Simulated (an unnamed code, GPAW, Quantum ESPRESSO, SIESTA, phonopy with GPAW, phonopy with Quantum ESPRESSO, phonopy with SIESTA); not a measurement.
# MgO (Periclase): modes at Γ in several programs

Wanted: relaxed cell and Γ modes of MgO (Periclase), from more than one program.

Method: DFT PBE, scalar-relativistic, plane waves, PAW (first level), in the unnamed code.

The experiments to compare with:

“Infrared Optical Properties of Ferropericlase (Mg1-xFexO): Experiment and Theory” (2007, arxiv:0704.2267) quotes from earlier work for MgO, rocksalt (bulk crystal): lattice constant a (cubic lattice constant) 4.212 Å [literature value, temperature not stated]; ε∞ (high-frequency dielectric constant) 2.95 ± 0.1 at 295 K; infrared mode (TO phonon at Gamma (T1u)) 396.5 cm⁻¹ at 295 K.

“Electronic structure of alkaline earth and post-transition metal oxides” (2009, arxiv:0908.1581) quotes from earlier work for MgO, rocksalt (bulk crystal): band gap (literature experimental gap) 7.83 eV [Literature value based on experiment; other listed experimental values range from 7.7 to …].

The database entry behind the starting cell differs from later determinations by our own check (about 0.1 % long), so it need not match the best structure at ambient conditions.

### Step 1. The starting structure

It takes space group Fm-3m (No. 225, cubic). Conventional cell: a = 4.217 Å, b = 4.217 Å, c = 4.217 Å, α = 90.00°, β = 90.00°, γ = 90.00°. Mg has 6 O at 2.11 Å nearest. Nearest to O lie 6 Mg at 2.11 Å. Farther neighbours and most contacts between anions are not listed.

### Step 2. A probe with smearing

A cheap run with smearing and empty bands tells whether the crystal has a gap, which sets the smearing width and the k meshes later on.

Input file input.yaml:

```yaml
crystal:
  lattice:
    - [-2.1085, 0.0, 2.1085]
    - [0.0, 2.1085, 2.1085]
    - [-2.1085, 2.1085, 0.0]
  atoms:
    - { symbol: Mg, position: [0.0, 0.0, 0.0] }
    - { symbol: O, position: [0.5, 0.5, 0.5] }
kpoints:
  mp_grid: { grid: [8, 8, 8] }
hamiltonian:
  xc: pbe
scf:
  occupations: { method: gaussian, width: 0.1 }
output:
  forces: true
  stress: true
  eigenvalues: true
```

Run with:

```console
> dft run input.yaml --threads 2 --pin off --max-ram 5120MiB --backend cpu --events-out ev --progress --plain --runs-dir out
```

Numbers of over 12 decimals in the logs are rounded to 6 here.

The log of the run:

```text
Engine: dft, x86_64-unknown-linux-gnu
Pseudopotentials: kind: paw
Pseudopotential: Mg, paw, valence charge 10, recommended cutoff 420 eV (normal), Mg.paw
Pseudopotential: O, paw, valence charge 6, recommended cutoff 420 eV (normal), O.paw
Functional definition: PBE
  parameter kappa = 0.804
  parameter beta = 0.066725
  exchange = pbe_x(kappa = kappa, mu = beta*pi^2/3)
  correlation = pbe_c(beta = beta)
Crystal: 2 atoms, lattice volume = 18.748 Å³
Basis set: ecut = 420 eV, 339 PW (Γ), exchange–correlation on 40×40×40 points (8 copies of the dense FFT grid, shifted against one another)
Bands: 12, of which v1, the nominal top of the filled ones, is band 8 counted from 1 (7 counted from 0)
Symmetry: 48 space group operations
Space group: Fm-3m (ITA 225), of the structure as read, at distance tolerance 2.7e-5 Å
k-points: 29 of 512
Non-local potential: Mg, projectors of the file, l = 0: 3, l = 1: 2, l = 2: 1
[...]
E_aug_tail   = 0.002520  (compensation charges beyond the density's cutoff)
  E_ewald      = -1287.856876
  E_smearing   = -0.000000  (= −TS)
  E_closure    = 0.000000  (closes the sum)
  Σ components = -2494.132682   (vs F -2494.132682, Δ=0.00e0)
--- Forces (eV/Å), atoms counted from 1 ---
  atom   1  Mg     0.00000000    -0.00000000    -0.00000000
  atom   2  O     -0.00000000    -0.00000000     0.00000000
  max |Σ_I F_I| component: 2.27e-29 eV/Å
--- Stress (GPa, compression-positive) ---
        4.090902       0.000000      -0.000000
        0.000000       4.090902       0.000000
       -0.000000       0.000000       4.090902
  P = ⅓ Tr σ = 4.0909 GPa (40.909 kbar)
--- Band table (eV; the first three rows and the last of 29) ---
  k-point 0: bands = [... 4 lower, -9.1430, 8.0914, 8.0914, 8.0914, 12.8004, 23.8927, 23.8927, 23.8927]
  k-point 1: bands = [... 4 lower, -8.9756, 7.1410, 7.9891, 7.9891, 13.7133, 22.2083, 24.2477, 24.2477]
  k-point 2: bands = [... 4 lower, -8.5420, 5.4464, 7.7544, 7.7544, 15.1632, 20.6567, 24.7386, 24.7386]
  k-point 28: bands = [... 4 lower, -7.5522, 5.1702, 5.1702, 6.3330, 19.7290, 19.7290, 20.2311, 23.5853]
[key lines of the parts left out:]
SCF converged after 6 iterations
Free energy (F): -2494.132682 eV
Fermi energy:    10.447071 eV
```

Elapsed: 0.33 s, on 2 threads of Intel Xeon Platinum 8488C (Sapphire Rapids), shared host; peak memory 0.3 GiB; 0.53 s of CPU time.

Worked out from the results:

```yaml
pressure: 4.091 GPa
gap_on_the_k_mesh: 4.709 eV
volume_per_atom: 9.374 Å³
```

A gap of 4.7 eV opens on this mesh, so the crystal is taken as an insulator; the start stands at 4.1 GPa.

### Step 3. Relaxation

Harmonic phonons need atoms free of forces, and the cell at zero pressure is wanted, so the reference level first brings cell and atoms to rest.

input.yaml, the sections that differ from step 2:

```yaml
scf:
  occupations: { method: gaussian, width: 0.02 }
output:
  forces: true
  stress: true
  eigenvalues: true
  write_density: true
  write_potential: true
  elf: true
  volumetric_format: npy
relax:
  adjacent_minimum: "off"
  f_tol: 0.005
  max_steps: 80
  cell: { stress_tol: 0.05 }
# crystal, kpoints, hamiltonian: as in step 2
```

The log of the run:

```text
[...]
Crystal: 2 atoms, lattice volume = 18.748 Å³
Basis set: ecut = 420 eV, 339 PW (Γ), exchange–correlation on 40×40×40 points (8 copies of the dense FFT grid, shifted against one another)
Bands: 12, of which v1, the nominal top of the filled ones, is band 8 counted from 1 (7 counted from 0)
Symmetry: 48 space group operations
[...]
k-points: 29 of 512
[...]
SCF iter   1: F=—  HF=-2494.131959 eV  |F-HF|=—  |Δ(HF+E_count)|=         —  Δρ=6.19e-4  dr2=1.54e-5  ethr=1.77e-3  ⟨swp⟩=5.9  Hψ=2055  notcnv=0
[...]
SCF iter   6: F=-2494.132682 eV  HF=-2494.132682 eV  |F-HF|=1.15e-8  |Δ(HF+E_count)|=   1.55e-8  Δρ=9.53e-6  dr2=1.03e-8  ethr=2.10e-10  ⟨swp⟩=4.8  Hψ=1800  notcnv=0
SCF 1 converged in 6 iterations: F = -2494.132682 eV  dr2 = 1.03e-8
[...]
relax step   1: F+E_penalty+E_count = -2494.13268190 eV  Δ(F+E_penalty+E_count) = +0.000e0 eV  max|allowed force component| = 1.143e-29 eV/Å  Δτ_max = 0.0000 Å  P = +4.091 GPa  Ω = 18.748 Å³  (6 SCF iters, dr2 threshold 1.00e-7 eV, accepted)
[...]
relax step   2: F+E_penalty+E_count = -2494.13595716 eV  Δ(F+E_penalty+E_count) = -3.275e-3 eV  max|allowed force component| = 8.957e-30 eV/Å  Δτ_max = 0.0000 Å  P = +2.242 GPa  Ω = 18.953 Å³  energy of the carried Pulay correction = -7.707e-4 eV  (6 SCF iters, dr2 threshold 2.00e-7 eV, accepted)
[...]
relax step   4: F+E_penalty+E_count = -2494.13680339 eV  Δ(F+E_penalty+E_count) = +2.776e-5 eV  max|allowed force component| = 8.825e-30 eV/Å  Δτ_max = 0.0000 Å  P = +0.001 GPa  Ω = 19.216 Å³  energy of the carried Pulay correction = -1.746e-3 eV  (6 SCF iters, accepted)
[...]
relax step   6: F+E_penalty+E_count = -2494.13881202 eV  Δ(F+E_penalty+E_count) = +8.049e-5 eV  max|allowed force component| = 3.731e-30 eV/Å  Δτ_max = 0.0000 Å  P = +0.008 GPa  Ω = 19.242 Å³  energy of the carried Pulay correction = -9.825e-5 eV  (6 SCF iters, dr2 threshold 1.13e-7 eV, accepted)
[...]
relax step   7: F+E_penalty+E_count = -2494.13883854 eV  Δ(F+E_penalty+E_count) = -2.652e-5 eV  max|allowed force component| = 8.554e-30 eV/Å  Δτ_max = 0.0000 Å  P = +0.012 GPa  Ω = 19.242 Å³  stress off target by 1.17e-2 GPa  SCF on the basis re-selected at this cell (its energy is not comparable with the rows above)  (8 SCF iters)
[...]
SCF converged after 8 iterations
Free energy (F): -2494.138839 eV
[...]
Internal energy: -2494.138839 eV  (E = F + TS)
E sigma→0 (E₀):  -2494.138839 eV
Fermi energy:    10.005200 eV
[...]
--- Stress (GPa, compression-positive) ---
        0.011690       0.000000      -0.000000
        0.000000       0.011690      -0.000000
       -0.000000      -0.000000       0.011690
  P = ⅓ Tr σ = 0.0117 GPa (0.117 kbar)
--- Band table (eV; the first three rows and the last of 29) ---
  k-point 0: bands = [... 4 lower, -9.3309, 7.7745, 7.7745, 7.7745, 12.2358, 23.4252, 23.4252, 23.4252]
  k-point 1: bands = [... 4 lower, -9.1714, 6.8327, 7.6764, 7.6764, 13.1519, 21.7500, 23.7648, 23.7648]
  k-point 2: bands = [... 4 lower, -8.7589, 5.1768, 7.4517, 7.4517, 14.6109, 20.1724, 24.2047, 24.2047]
  k-point 28: bands = [... 4 lower, -7.8182, 4.9322, 4.9322, 6.0620, 19.2344, 19.2344, 19.6017, 22.9269]
--- Relaxed structure (5 steps of the walk, 5 accepted, 2 SCFs on fresh bases) ---
  F+E_penalty+E_count = -2494.13883854 eV   max|allowed force component| = 8.554e-30 eV/Å   (the final SCF, on the basis selected at the relaxed cell)
  cell:  # Å, volume = 19.2417 Å³
    - [-2.126856, 0, 2.126856]
    - [0, 2.126856, 2.126856]
    - [-2.126856, 2.126856, 0]
  atoms:
    - { symbol: Mg, position: [0, 0, 0] }
    - { symbol: O, position: [0.5, 0.5, 0.5] }
```

It took 2.8 s on 2 threads; peak memory 0.33 GiB.

Step by step:

```csv
step,energy less that of the first step (eV),largest force component (eV/Å),pressure (GPa),volume (Å³)
1,0.0000,0.0000,4.09,18.75
2,-0.0033,0.0000,2.24,18.95
3,-0.0041,0.0000,0.07,19.21
4,-0.0041,0.0000,0.00,19.22
5*,-0.0062,0.0000,0.21,19.22
6,-0.0061,0.0000,0.01,19.24
7*,-0.0062,0.0000,0.01,19.24
```

Relaxation steps marked * repeat the geometry before them on a plane-wave basis chosen anew for their cell, so energy and pressure can jump there.

Forces are held to the 48 operations that the run works with; a distortion that breaks them can't arise in this run.

```csv
"conventional cell, symmetrised",before,after,change
a (Å),4.217,4.254,+0.9 %
b (Å),4.217,4.254,+0.9 %
c (Å),4.217,4.254,+0.9 %
volume (Å³/atom),9.37,9.62,+2.6 %
```

The relaxed structure:

```xyz
2
Lattice="-2.1269 0.0000 2.1269 0.0000 2.1269 2.1269 -2.1269 2.1269 0.0000" Properties=species:S:1:pos:R:3 pbc="T T T"
Mg    0.0000    0.0000    0.0000
O    -2.1269    2.1269    2.1269
```

Numbers from this step:

```yaml
pressure: 0.01169 GPa
gap_on_the_k_mesh: 4.461 eV
volume_per_atom: 9.621 Å³
```

### Step 4. Tight relaxation

Linear response wants forces and stress near zero, so the relaxation is tightened. Mesh or smearing change with it, which can move the cell a little.

Input file input.yaml:

```yaml
crystal:
  lattice:
    - [-2.1268562727, 0.0, 2.1268562727]
    - [0.0, 2.1268562727, 2.1268562727]
    - [-2.1268562727, 2.1268562727, 0.0]
  atoms:
    - { symbol: Mg, position: [0.0, 0.0, 0.0] }
    - { symbol: O, position: [0.5, 0.5, 0.5] }
kpoints:
  mp_grid: { grid: [8, 8, 8] }
hamiltonian:
  xc: pbe
scf:
  occupations: { method: fixed }
output:
  forces: true
  stress: true
  eigenvalues: true
relax:
  adjacent_minimum: "off"
  f_tol: 0.001
  max_steps: 60
  cell: { stress_tol: 0.01 }
```

The log of the run:

```text
[...]
Crystal: 2 atoms, lattice volume = 19.242 Å³
Basis set: ecut = 420 eV, 339 PW (Γ), exchange–correlation on 48×48×48 points (8 copies of the dense FFT grid, shifted against one another)
Bands: 12, of which v1, the nominal top of the filled ones, is band 8 counted from 1 (7 counted from 0)
Symmetry: 48 space group operations
[...]
k-points: 29 of 512
[...]
SCF iter   1: F=—  HF=-2494.138885 eV  |F-HF|=—  |Δ(HF+E_count)|=         —  Δρ=6.90e-4  dr2=4.07e-5  ethr=1.77e-3  ⟨swp⟩=4.6  Hψ=1810  notcnv=0  defer=46
[...]
SCF iter   6: F=-2494.138839 eV  HF=-2494.138839 eV  |F-HF|=3.31e-8  |Δ(HF+E_count)|=   7.87e-8  Δρ=1.61e-5  dr2=3.97e-8  ethr=6.25e-10  ⟨swp⟩=6.2  Hψ=1664  notcnv=0
SCF 1 converged in 6 iterations: F = -2494.138839 eV  dr2 = 3.97e-8
[...]
relax step   1: F+E_penalty+E_count = -2494.13883852 eV  Δ(F+E_penalty+E_count) = +0.000e0 eV  max|allowed force component| = 9.171e-30 eV/Å  Δτ_max = 0.0000 Å  P = +0.011 GPa  Ω = 19.242 Å³  (6 SCF iters, dr2 threshold 1.00e-7 eV, accepted)
[...]
relax step   2: F+E_penalty+E_count = -2494.13883627 eV  Δ(F+E_penalty+E_count) = +2.246e-6 eV  max|allowed force component| = 2.616e-29 eV/Å  Δτ_max = 0.0000 Å  P = +0.007 GPa  Ω = 19.242 Å³  energy of the carried Pulay correction = -2.302e-6 eV  (3 SCF iters, dr2 threshold 2.87e-10 eV, accepted)
[...]
relax step   3: F+E_penalty+E_count = -2494.13883627 eV  Δ(F+E_penalty+E_count) = -6.003e-11 eV  max|allowed force component| = 3.359e-29 eV/Å  Δτ_max = 0.0000 Å  P = +0.007 GPa  Ω = 19.242 Å³  stress off target by 7.01e-3 GPa  SCF on the basis re-selected at this cell (its energy is not comparable with the rows above)  (7 SCF iters)
[...]
SCF converged after 7 iterations
Free energy (F): -2494.138836 eV
[...]
Internal energy: -2494.138836 eV  (E = F + TS)
E sigma→0 (E₀):  -2494.138836 eV
Fermi energy:    7.774143 eV
[...]
--- Stress (GPa, compression-positive) ---
        0.007011       0.000000       0.000000
       -0.000000       0.007011      -0.000000
        0.000000      -0.000000       0.007011
  P = ⅓ Tr σ = 0.0070 GPa (0.070 kbar)
--- Band table (eV; the first three rows and the last of 29) ---
  k-point 0: bands = [... 4 lower, -9.3312, 7.7741, 7.7741, 7.7741, 12.2351, 23.4247, 23.4247, 23.4247]
  k-point 1: bands = [... 4 lower, -9.1716, 6.8324, 7.6760, 7.6760, 13.1512, 21.7495, 23.7642, 23.7642]
  k-point 2: bands = [... 4 lower, -8.7592, 5.1765, 7.4514, 7.4514, 14.6102, 20.1718, 24.2041, 24.2041]
  k-point 28: bands = [... 4 lower, -7.8185, 4.9319, 4.9319, 6.0617, 19.2338, 19.2338, 19.6009, 22.9261]
--- Relaxed structure (2 steps of the walk, 2 accepted, 1 SCFs on fresh bases) ---
[...]
cell:  # Å, volume = 19.2423 Å³
    - [-2.126878, 0, 2.126878]
    - [0, 2.126878, 2.126878]
    - [-2.126878, 2.126878, 0]
  atoms:
    - { symbol: Mg, position: [0, 0, 0] }
    - { symbol: O, position: [0.500000, 0.500000, 0.500000] }
```

The job ended after 1.1 s (2 threads; peak memory 0.33 GiB; 1.8 s of CPU time).

Little changed from the start: no atom moved by 0.005 Å and no cell edge by 0.1 %.

Numbers from this step:

```yaml
pressure: 0.007011 GPa
```

The pressure is down to 0.007 GPa, small enough for phonons.

### Step 5. Reference phonons by linear response

Linear response needs no supercell and no finite shift, so it serves as the reference. The response to a field is asked too, for the Born charges and infrared strengths.

input.yaml, the sections that differ from step 4:

```yaml
crystal:
  lattice:
    - [-2.1268783864, 0.0, 2.1268783864]
    - [0.0, 2.1268783864, 2.1268783864]
    - [-2.1268783864, 2.1268783864, 0.0]
  atoms:
    - { symbol: Mg, position: [0.0, 0.0, 0.0] }
    - { symbol: O, position: [0.5, 0.5, 0.5] }
output:
  eigenvalues: true
phonons:
  method: dfpt
  dielectric: true
  rigid_motions: translations
# kpoints, hamiltonian, scf: as in step 4
# relax: removed
```

The log of the run:

```text
[...]
Crystal: 2 atoms, lattice volume = 19.242 Å³
Basis set: ecut = 420 eV, 339 PW (Γ), exchange–correlation on 48×48×48 points (8 copies of the dense FFT grid, shifted against one another)
Bands: 12, of which v1, the nominal top of the filled ones, is band 8 counted from 1 (7 counted from 0)
Symmetry: 48 space group operations
k-points: 59 of 512 (irreducible under 8 space group operations, time reversal used)
[...]
SCF iter   1: F=—  HF=-2494.138830 eV  |F-HF|=—  |Δ(HF+E_count)|=         —  Δρ=6.07e-4  dr2=2.30e-5  ethr=1.77e-3  ⟨swp⟩=4.7  Hψ=3683  notcnv=0  defer=96
[...]
SCF iter   8: F=-2494.138836 eV  HF=-2494.138836 eV  |F-HF|=8.64e-12  |Δ(HF+E_count)|=  1.66e-10  Δρ=2.44e-7  dr2=8.76e-12  ethr=1.00e-12  ⟨swp⟩=7.9  Hψ=3847  notcnv=0
SCF 1 converged in 8 iterations: F = -2494.138836 eV  dr2 = 8.76e-12
[...]
DFPT response loops at Γ: preconditioner auto → none (the input reference at scf.mixing.eps_inf says where Resta's filter doesn't serve); β = 0.50; Broyden in place of MSR1
── the response to a field inside a basis, on 8×8×8 k-points: an SCF that follows is theirs, and a resumed run solves both again ──
Bands: 9, of which v1, the nominal top of the filled ones, is band 8 counted from 1 (7 counted from 0)
k-points: 60 of 512 (irreducible under 12 space group operations)
[...]
Eigensolver: Dense (60 Hₖ)
SCF iter   1: F=—  HF=-2494.141842 eV  |F-HF|=—  |Δ(HF+E_count)|=         —  Δρ=7.45e-4  dr2=1.55e-5  ethr=1.00e-1
[...]
SCF iter   4: F=-2494.141860 eV  HF=-2494.141860 eV  |F-HF|=1.03e-8  |Δ(HF+E_count)|=   9.56e-7  Δρ=1.11e-5  dr2=5.55e-9  ethr=6.14e-9
SCF 1 converged in 4 iterations: F = -2494.141860 eV  dr2 = 5.55e-9
[...]
SCF converged after 8 iterations
Free energy (F): -2494.138836 eV
[...]
Internal energy: -2494.138836 eV  (E = F + TS)
E sigma→0 (E₀):  -2494.138836 eV
Fermi energy:    7.774140 eV
[...]
--- Band table (eV; the first three rows and the last of 59) ---
  k-point 0: bands = [... 4 lower, -9.3312, 7.7741, 7.7741, 7.7741, 12.2351, 23.4247, 23.4247, 23.4247]
  k-point 1: bands = [... 4 lower, -9.1716, 6.8324, 7.6760, 7.6760, 13.1512, 21.7495, 23.7642, 23.7642]
  k-point 2: bands = [... 4 lower, -8.7592, 5.1765, 7.4514, 7.4514, 14.6102, 20.1718, 24.2041, 24.2041]
  k-point 58: bands = [... 4 lower, -7.8772, 3.8404, 6.4742, 6.4742, 16.8811, 17.4489, 20.5707, 26.3214]
--- Phonons (Γ-DFPT): 2 representative perturbations + reference, on 59 of 512 k-points (Σ response iterations 7) ---
  k mesh reduced under 8 symmetry operations, with k and −k counted as one. Each operation leaves every solved perturbation unchanged. A smaller set is not considered because the run solves the response to a homogeneous field
  ASR residual: 1.860e-4 → 0.000e0 eV/Å²; symmetrization residual: 1.836e-6 eV/Å²
  ASR residual per site (eV/Å²): 5.39e-5 1.86e-4
  Γ frequencies (cm⁻¹): 0.00 0.00 0.00 364.74 364.74 364.74
  ε∞ (high-frequency dielectric tensor):
        3.241123     0.000000     0.000000
        0.000000     3.241123     0.000000
        0.000000     0.000000     3.241123
  ε⁰ (static dielectric tensor: ions relaxed, cell fixed):
       11.196047     0.000000    -0.000000
        0.000000    11.196047     0.000000
       -0.000000     0.000000    11.196047
  ε⁰ − ε∞ (ionic part):
        7.954924    -0.000000    -0.000000
       -0.000000     7.954924     0.000000
       -0.000000     0.000000     7.954924
  softest optical mode at Γ: 364.74 cm⁻¹; the repairs (sum rule, projections) moved no ω² at Γ by more than (1.83 cm⁻¹)²
  Born effective charges Z* (e; rows j = field, columns β = displacement):
    site 0:
         1.99820   -0.00000   -0.00000
         0.00000    1.99820    0.00000
        -0.00000   -0.00000    1.99820
    site 1:
        -1.99820    0.00000    0.00000
        -0.00000   -1.99820   -0.00000
         0.00000    0.00000   -1.99820
  Z* charge neutrality: 6.101e-4 e pre-enforcement
  solved inside a basis spanned on kpoints, on 8×8×8 k-points, its susceptibility summed on 12×12×12: ε∞ is read to err by 7.2e-3, Z* by 1.1e-2 e (field_mesh: kpoints solves on kpoints); Z* is corrected for what the basis lacks
  optical modes at Γ without the LO–TO term, one row a degenerate level:
      ω (cm⁻¹)  modes    IR ((D/Å)²/amu)
        364.74      3            28.6431
  optical modes at Γ + LO–TO along q̂ = [1.0000, 0.0000, 0.0000]:
      ω (cm⁻¹)  modes    IR ((D/Å)²/amu)
        364.74      2            19.0954
        677.90      1             9.5477
  optical modes at Γ + LO–TO along q̂ = [0.0000, 1.0000, 0.0000]:
      ω (cm⁻¹)  modes    IR ((D/Å)²/amu)
        364.74      2            19.0954
        677.90      1             9.5477
  optical modes at Γ + LO–TO along q̂ = [0.0000, 0.0000, 1.0000]:
      ω (cm⁻¹)  modes    IR ((D/Å)²/amu)
        364.74      2            19.0954
        677.90      1             9.5477
```

It took 8.7 s on 2 threads; peak memory 0.43 GiB; 16 s of CPU time.

Numbers from this step:

- sum-rule residual before enforcement: 1.86e-4 eV/Å²
- miss of the charge sum rule: 6.10e-4 e
- estimated error of the dielectric tensor: 0.007199
- estimated error of the Born charges: 0.01087 e
- highest optical zone-centre mode (no LO-TO term): 364.7 cm⁻¹
- lowest optical zone-centre mode: 364.7 cm⁻¹
- mean high-frequency dielectric constant: 3.241
- largest Born charge in size (third of the trace): 1.998 e
- mean static dielectric constant: 11.20
- highest mode moved by the LO-TO term: 677.9 cm⁻¹

No LO-TO term; unit eigenvectors of the mass-weighted matrix. The modes at Γ (shares of kinetic energy by element, %):

```csv
mode,frequency (cm⁻¹),symmetry,Mg %,O %
1,0.0,T1u,60,40
2,0.0,T1u,60,40
3,0.0,T1u,60,40
4,364.7,T1u,40,60
5,364.7,T1u,40,60
6,364.7,T1u,40,60
```

Displacements in mode 6 (364.7 cm⁻¹), the largest set to 1:
```
Mg1  0.00  0.00 -0.66
O2   0.00  0.00  1.00
```

Transverse modes. Infrared lines, with heights relative to the strongest:

```csv
position (cm⁻¹),label,"IR intensity ((D/Å)²/amu), degenerate modes summed, relative"
365,T1u,100
```

The lowest optical mode at Γ lies at 365 cm⁻¹.

(Part 1 of 3 ends here.)

[Host names and launcher messages were left out of these logs when they were recorded.]

[Logs are printed without paths, hosts, clocks, repeated set-up lines and the standing remarks that a program may print on its own settings, such as how far it seeks lower states.]

[Hosts, paths, dates, database ids (printed as entryN), source tags and the programs' standing remarks are cut or masked in the printed files.]

[This study's Quantum ESPRESSO runs used version 7.5.]
